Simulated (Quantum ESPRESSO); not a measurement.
# TePb (Fm-3m): modes at Γ and the response to a field, part 3 of 4

Aim: the zone-centre modes of TePb (Fm-3m).

Quantum ESPRESSO 7.5; DFT PBE, scalar-relativistic, plane waves, PseudoDojo norm-conserving pseudopotentials.

So far. Step 5 (Zone-centre response): The acoustic modes at Γ come out as far as 0.9 cm⁻¹ from zero, where they should vanish, a small numerical error; the Born charges miss their sum rule by 0.019 e, which is good. Step 6 (Modes with the sum rule): The rule moves no optical mode by more than 0.1 cm⁻¹.

**7. Check by a frozen phonon**

The atoms are moved along one mode, by 0.015 Å at most in any Cartesian component, and the restoring forces give its frequency without the response code: a check of the response kernel of this functional.

The input, frozen.in:

```
&control
   calculation = 'scf'
   prefix = 'x'
   outdir = './tmp'
   pseudo_dir = './pseudo'
   tprnfor = .true.
/
&system
   ibrav = 2
   celldm(1) = 12.41393919
   nat = 2
   ntyp = 2
   ecutwfc = 90.0
   occupations = 'fixed'
   nbnd = 17
/
&electrons
   conv_thr = 1.0d-11
   mixing_beta = 0.7
   electron_maxstep = 100
/
ATOMIC_SPECIES
 Te    127.6000  Te.upf
 Pb    207.2000  Pb.upf
ATOMIC_POSITIONS crystal
 Te     0.497716608   0.502283392   0.497716608
 Pb     0.001406269  -0.001406269   0.001406269
K_POINTS automatic
 8 8 8 0 0 0
```

Launch:

```console
$ OMP_NUM_THREADS=1 mpirun -n 4 pw.x -nk 4 -in frozen.in > frozen.out
```

Output:

```text
[banners, grids, parts of the stress and lines that vanish by symmetry left out]
[banner, memory and clock lines left out]
Program PWSCF v.7.5

     G-vector sticks info

     bravais-lattice index     =            2
     lattice parameter (alat)  =      12.4139  a.u.
     unit-cell volume          =     478.2653 (a.u.)^3
     number of atoms/cell      =            2
     number of atomic types    =            2
     number of electrons       =        30.00
     number of Kohn-Sham states=           17
     kinetic-energy cutoff     =      90.0000  Ry
     charge density cutoff     =     360.0000  Ry
     scf convergence threshold =      1.0E-11
     mixing beta               =       0.7000
     number of iterations used =            8  plain     mixing
     Exchange-correlation= PBE
                           (   1   4   3   4   0   0   0)

     celldm(1)=  12.413939  celldm(2)=   0.000000  celldm(3)=   0.000000
     celldm(4)=   0.000000  celldm(5)=   0.000000  celldm(6)=   0.000000

     crystal axes: (cart. coord. in units of alat)
               a(1) = (  -0.500000   0.000000   0.500000 )
               a(2) = (   0.000000   0.500000   0.500000 )
               a(3) = (  -0.500000   0.500000   0.000000 )

     reciprocal axes: (cart. coord. in units 2 pi/alat)
               b(1) = ( -1.000000 -1.000000  1.000000 )
               b(2) = (  1.000000  1.000000  1.000000 )
               b(3) = ( -1.000000  1.000000 -1.000000 )

     PseudoPot. # 1 for Te read from file:
     ./pseudo/Te.upf
     Pseudo is Norm-conserving + core correction, Zval = 16.0
     Using radial grid of 1294 points,  6 beta functions with:
                l(1) =   0
                l(2) =   0
                l(3) =   1
                l(4) =   1
                l(5) =   2
                l(6) =   2

     PseudoPot. # 2 for Pb read from file:
     ./pseudo/Pb.upf
     Pseudo is Norm-conserving + core correction, Zval = 14.0
     Using radial grid of 1678 points,  6 beta functions with:
                l(1) =   0
                l(2) =   0
                l(3) =   1
                l(4) =   1
                l(5) =   2
                l(6) =   2

     atomic species   valence    mass     pseudopotential
     Te               16.00   127.60000     Te( 1.00)
     Pb               14.00   207.20000     Pb( 1.00)

      8 Sym. Ops. (no inversion) found

   Cartesian axes

     site n.     atom                  positions (alat units)
         1        Te     tau(   1) = (  -0.4977166   0.5000000   0.5000000  )
         2        Pb     tau(   2) = (  -0.0014063   0.0000000   0.0000000  )

     number of k points=    59
                       cart. coord. in units 2pi/alat
        k(    1) = (   0.0000000   0.0000000   0.0000000), wk =   0.0039062
        k(    2) = (  -0.1250000   0.1250000  -0.1250000), wk =   0.0312500
        k(    3) = (  -0.2500000   0.2500000  -0.2500000), wk =   0.0312500
        [... further k-points left out ...]

     Dense  grid:    55345 G-vectors     FFT dimensions: (  54,  54,  54)

     Initial potential from superposition of free atoms

     starting charge      29.9977, renormalised to      30.0000
     Starting wfcs are   18 randomized atomic wfcs

     per-process dynamical memory:    66.6 Mb

     Self-consistent Calculation

     iteration #  1     ecut=    90.00 Ry     beta= 0.70
     Davidson diagonalization with overlap
     ethr =  1.00E-02,  avg # of iterations =  2.0

     Threshold (ethr) on eigenvalues was too large:
     Diagonalizing with lowered threshold

     Davidson diagonalization with overlap
     ethr =  1.42E-04,  avg # of iterations =  4.4

     total energy              =    -350.52815901 Ry
     estimated scf accuracy    <       0.03993117 Ry

     iteration #  2     ecut=    90.00 Ry     beta= 0.70
     Davidson diagonalization with overlap
     ethr =  1.33E-04,  avg # of iterations =  3.4

     total energy              =    -350.53884178 Ry
     estimated scf accuracy    <       0.01844573 Ry

     iteration #  3     ecut=    90.00 Ry     beta= 0.70
     Davidson diagonalization with overlap
     ethr =  6.15E-05,  avg # of iterations =  2.5

     total energy              =    -350.54288934 Ry
     estimated scf accuracy    <       0.00016224 Ry

     iteration #  4     ecut=    90.00 Ry     beta= 0.70
     Davidson diagonalization with overlap
     ethr =  5.41E-07,  avg # of iterations =  4.7

     total energy              =    -350.54293388 Ry
     estimated scf accuracy    <       0.00005414 Ry

     iteration #  5     ecut=    90.00 Ry     beta= 0.70
     Davidson diagonalization with overlap
     ethr =  1.80E-07,  avg # of iterations =  2.5

     total energy              =    -350.54294423 Ry
     estimated scf accuracy    <       0.00000084 Ry

     iteration #  6     ecut=    90.00 Ry     beta= 0.70
     Davidson diagonalization with overlap
     ethr =  2.81E-09,  avg # of iterations =  4.4

     total energy              =    -350.54294447 Ry
     estimated scf accuracy    <       0.00000093 Ry

     iteration #  7     ecut=    90.00 Ry     beta= 0.70
     Davidson diagonalization with overlap
     ethr =  2.81E-09,  avg # of iterations =  3.0

     total energy              =    -350.54294475 Ry
     estimated scf accuracy    <       0.00000003 Ry

     iteration #  8     ecut=    90.00 Ry     beta= 0.70
     Davidson diagonalization with overlap
     ethr =  1.07E-10,  avg # of iterations =  2.2

     total energy              =    -350.54294474 Ry
     estimated scf accuracy    <       0.00000002 Ry

     iteration #  9     ecut=    90.00 Ry     beta= 0.70
     Davidson diagonalization with overlap
     ethr =  6.78E-11,  avg # of iterations =  2.3

     total energy              =    -350.54294475 Ry
     estimated scf accuracy    <          5.2E-11 Ry

     iteration # 10     ecut=    90.00 Ry     beta= 0.70
     Davidson diagonalization with overlap
     ethr =  1.72E-13,  avg # of iterations =  5.2

     total energy              =    -350.54294475 Ry
     estimated scf accuracy    <          6.3E-11 Ry

     iteration # 11     ecut=    90.00 Ry     beta= 0.70
     Davidson diagonalization with overlap
     ethr =  1.72E-13,  avg # of iterations =  2.0

     total energy              =    -350.54294475 Ry
     estimated scf accuracy    <          2.7E-11 Ry

     iteration # 12     ecut=    90.00 Ry     beta= 0.70
     Davidson diagonalization with overlap
     ethr =  1.00E-13,  avg # of iterations =  2.7

     End of self-consistent calculation

          k = 0.0000 0.0000 0.0000 (  6855 PWs)   bands (ev):

   -27.7683 -27.7682 -27.7646 -27.7646 -27.7645  -8.3876  -8.3876  -8.3840
    -8.3839  -8.3839  -3.3770   2.5217   7.0915   7.0929   7.0929  12.2840
    12.2841

          k =-0.1250 0.1250-0.1250 (  6885 PWs)   bands (ev):

   -27.7683 -27.7682 -27.7646 -27.7646 -27.7645  -8.3892  -8.3892  -8.3836
    -8.3821  -8.3821  -3.2526   2.1552   7.1283   7.1294   7.2823  11.5432
    11.7311

     [... levels at further k-points left out ...]

     highest occupied, lowest unoccupied level (ev):     8.2404    9.0758

!    total energy              =    -350.54294475 Ry
     estimated scf accuracy    <          2.3E-14 Ry

     The total energy is the sum of the following terms:
     one-electron contribution =    -138.98521325 Ry
     hartree contribution      =      83.91650940 Ry
     xc contribution           =     -89.21361340 Ry
     ewald contribution        =    -206.26062750 Ry

     convergence has been achieved in  12 iterations

     Forces acting on atoms (cartesian axes, Ry/au):

     atom    1 type  1   force =    -0.00017049    0.00000000    0.00000000
     atom    2 type  2   force =     0.00017049    0.00000000    0.00000000

     Total force =     0.000241     Total SCF correction =     0.000000

     XML data file, charge density, pseudopotentials, collected wavefunctions
```

It took 41 s on 4 MPI ranks of Arm Neoverse V2, shared host; 2.7 min of CPU time.

Read from the output:

| Property | Result |
| --- | --- |
| gap on the k-mesh | 0.8354 eV |
| frequency from the forces | 25 cm⁻¹ |
| frequency from linear response | 24.4 cm⁻¹ |

The forces give 25.0 cm⁻¹ against 24.4 cm⁻¹ from linear response after the sum rule.

**8. Modes along a direction of q (1 0 0)**

A longitudinal polar mode sets up a macroscopic field that stiffens it; the term hangs on the direction from which q goes to zero.

The input, dynmat.in:

```
&input
   fildyn = 'g.dyn'
   asr = 'simple'
   fileig = 'dynmat.eig'
   q(1) = 1.0
   q(2) = 0.0
   q(3) = 0.0
/
```

Launch:

```console
$ dynmat.x -in dynmat.in > dynmat.out
```

Output:

```text
[banner, memory and clock lines left out]
Program DYNMAT v.7.5

     Reading Dynamical Matrix from file g.dyn
     ...Force constants read
     ...epsilon and Z* read

     Polarizability (A^3 units)
     multiply by 0.104722 for Clausius-Mossotti correction
       144.644928   -0.000000   -0.000000
        -0.000000  144.644928    0.000000
         0.000000    0.000000  144.644928

     IR activities are in (D/A)^2/amu units

# mode   [cm-1]    [THz]      IR
    1     -0.00   -0.0000    0.0000
    2      0.00    0.0000    0.0000
    3      0.00    0.0000    0.0000
    4     24.40    0.7315    9.3243
    5     24.40    0.7315    9.3243
    6    105.48    3.1622    9.3243
```

Wall time 0.52 s (1 thread).

This step gave:

```yaml
highest_mode_moved_by_the_lo_to_term: 105.5 cm⁻¹
```

Zone-centre frequencies as printed; negative means imaginary. Modes:

| mode | frequency (cm⁻¹) |
| --- | --- |
| 1 | 0 |
| 2 | 0 |
| 3 | 0 |
| 4 | 24.4 |
| 5 | 24.4 |
| 6 | 105.5 |

The field moves one mode, from 24 to 106 cm⁻¹; the others stay.

**9. Self-consistent run for the response, volume × 0.94**

Bonds stiffen under compression, so frequencies follow the volume; the atoms are not relaxed anew.

The input, scf.in:

```
&control
   calculation = 'scf'
   prefix = 'x'
   outdir = './tmp'
   pseudo_dir = './pseudo'
   tprnfor = .true.
   tstress = .true.
/
&system
   ibrav = 2
   celldm(1) = 12.16052239
   nat = 2
   ntyp = 2
   ecutwfc = 90.0
   occupations = 'fixed'
   nbnd = 17
/
&electrons
   conv_thr = 1.0d-12
   mixing_beta = 0.7
   electron_maxstep = 100
/
ATOMIC_SPECIES
 Te    127.6000  Te.upf
 Pb    207.2000  Pb.upf
ATOMIC_POSITIONS crystal
 Te     0.500000000   0.500000000   0.500000000
 Pb     0.000000000   0.000000000   0.000000000
K_POINTS automatic
 8 8 8 0 0 0
```

Launch:

```console
$ OMP_NUM_THREADS=1 mpirun -n 4 pw.x -nk 4 -in scf.in > scf.out
```

Output:

```text
[banners, grids, parts of the stress and lines that vanish by symmetry left out]
[banner, memory and clock lines left out]
Program PWSCF v.7.5

[...]
kinetic-energy cutoff     =      90.0000  Ry
     charge density cutoff     =     360.0000  Ry
     scf convergence threshold =      1.0E-12
[...]
Exchange-correlation= PBE
                           (   1   4   3   4   0   0   0)
[...]
48 Sym. Ops., with inversion, found
[...]
number of k points=    29
[...]
End of self-consistent calculation
[...]
highest occupied, lowest unoccupied level (ev):     9.2445    9.9535
!    total energy              =    -350.54038052 Ry
[...]
convergence has been achieved in  11 iterations
[...]
atom    1 type  1   force =     0.00000000    0.00000000    0.00000000
     atom    2 type  2   force =     0.00000000    0.00000000    0.00000000
     Total force =     0.000000     Total SCF correction =     0.000000
[...]
total   stress  (Ry/bohr**3)                   (kbar)     P=       27.67
[...]
XML data file, charge density, pseudopotentials, collected wavefunctions
```

Run time: 22 s. Hardware: 4 MPI ranks; 89 s of CPU time.

Numbers from this step:

| Item | Value |
| --- | --- |
| volume per atom | 33.31 Å³ |
| pressure | 2.767 GPa |
| gap on the k-mesh | 0.7090 eV |

**10. Zone-centre response, volume × 0.94**

It starts from a fresh copy of the ground state of step 9.

The input, ph.in:

```
phonons
&inputph
   prefix = 'x'
   outdir = './tmp'
   fildyn = 's.dyn'
   tr2_ph = 1.0d-18
   epsil = .true.
/
0.000000000000 0.000000000000 0.000000000000
```

Launch:

```console
$ OMP_NUM_THREADS=1 mpirun -n 4 ph.x -nk 4 -in ph.in > ph.out
```

Output:

```text
[banners, grids, parts of the stress and lines that vanish by symmetry left out]
[banner, memory and clock lines left out]
Program PHONON v.7.5

[...]
Exchange-correlation= PBE
                           (   1   4   3   4   0   0   0)
[...]
kinetic-energy cut-off    =      90.0000  Ry
     charge density cut-off    =     360.0000  Ry
     convergence threshold     =      1.0E-18
[...]
Exchange-correlation= PBE
                           (   1   4   3   4   0   0   0)
[...]
q = (   0.0000000   0.0000000   0.0000000 )
     49 Sym.Ops. (with q -> -q+G )
     G cutoff = 1348.4884  (  51733 G-vectors)     FFT grid: ( 54, 54, 54)
     number of k points=    29
[...]
Mode symmetry, O_h (m-3m)  point group:
[...]
Dielectric constant
[...]
iter #   2   av.it.:  14.5
      thresh= 3.416E-05 alpha_mix =  0.700 |ddv_scf|^2 =  3.931E-08
```

Run time: 75 s. Hardware: 4 MPI ranks.

The run was cut off at its time limit.

**11. Ground state, volume × 0.97**

Edit scf.in of step 9 so:

```diff
@@ -10,3 +10,3 @@
    ibrav = 2
-   celldm(1) = 12.16052239
+   celldm(1) = 12.28853729
    nat = 2
```

Launch:

```console
$ OMP_NUM_THREADS=1 mpirun -n 4 pw.x -nk 4 -in scf.in > scf.out
```

Output:

```text
[banners, grids, parts of the stress and lines that vanish by symmetry left out]
[banner, memory and clock lines left out]
Program PWSCF v.7.5

[...]
kinetic-energy cutoff     =      90.0000  Ry
     charge density cutoff     =     360.0000  Ry
     scf convergence threshold =      1.0E-12
[...]
Exchange-correlation= PBE
                           (   1   4   3   4   0   0   0)
[...]
48 Sym. Ops., with inversion, found
[...]
number of k points=    29
[...]
End of self-consistent calculation
[...]
highest occupied, lowest unoccupied level (ev):     8.7255    9.5005
!    total energy              =    -350.54233543 Ry
[...]
convergence has been achieved in  12 iterations
[...]
atom    1 type  1   force =    -0.00000000   -0.00000000    0.00000000
     atom    2 type  2   force =     0.00000000    0.00000000   -0.00000000
     Total force =     0.000000     Total SCF correction =     0.000000
[...]
total   stress  (Ry/bohr**3)                   (kbar)     P=       12.73
[...]
XML data file, charge density, pseudopotentials, collected wavefunctions
```

Run time: 24 s. Hardware: 4 MPI ranks; 96 s of CPU time.

This step gave:

```
volume per atom   : 34.37 Å³
pressure          : 1.273 GPa
gap on the k-mesh : 0.7750 eV
```

(Part 3 of 4 ends here.)

[Host names and launcher messages were left out of these logs when they were recorded.]

[Logs are printed without paths, hosts, clocks, repeated set-up lines and the standing remarks that a program may print on its own settings, such as how far it seeks lower states.]

[Hosts, paths, dates, database ids (printed as entryN), source tags and the programs' standing remarks are cut or masked in the printed files.]
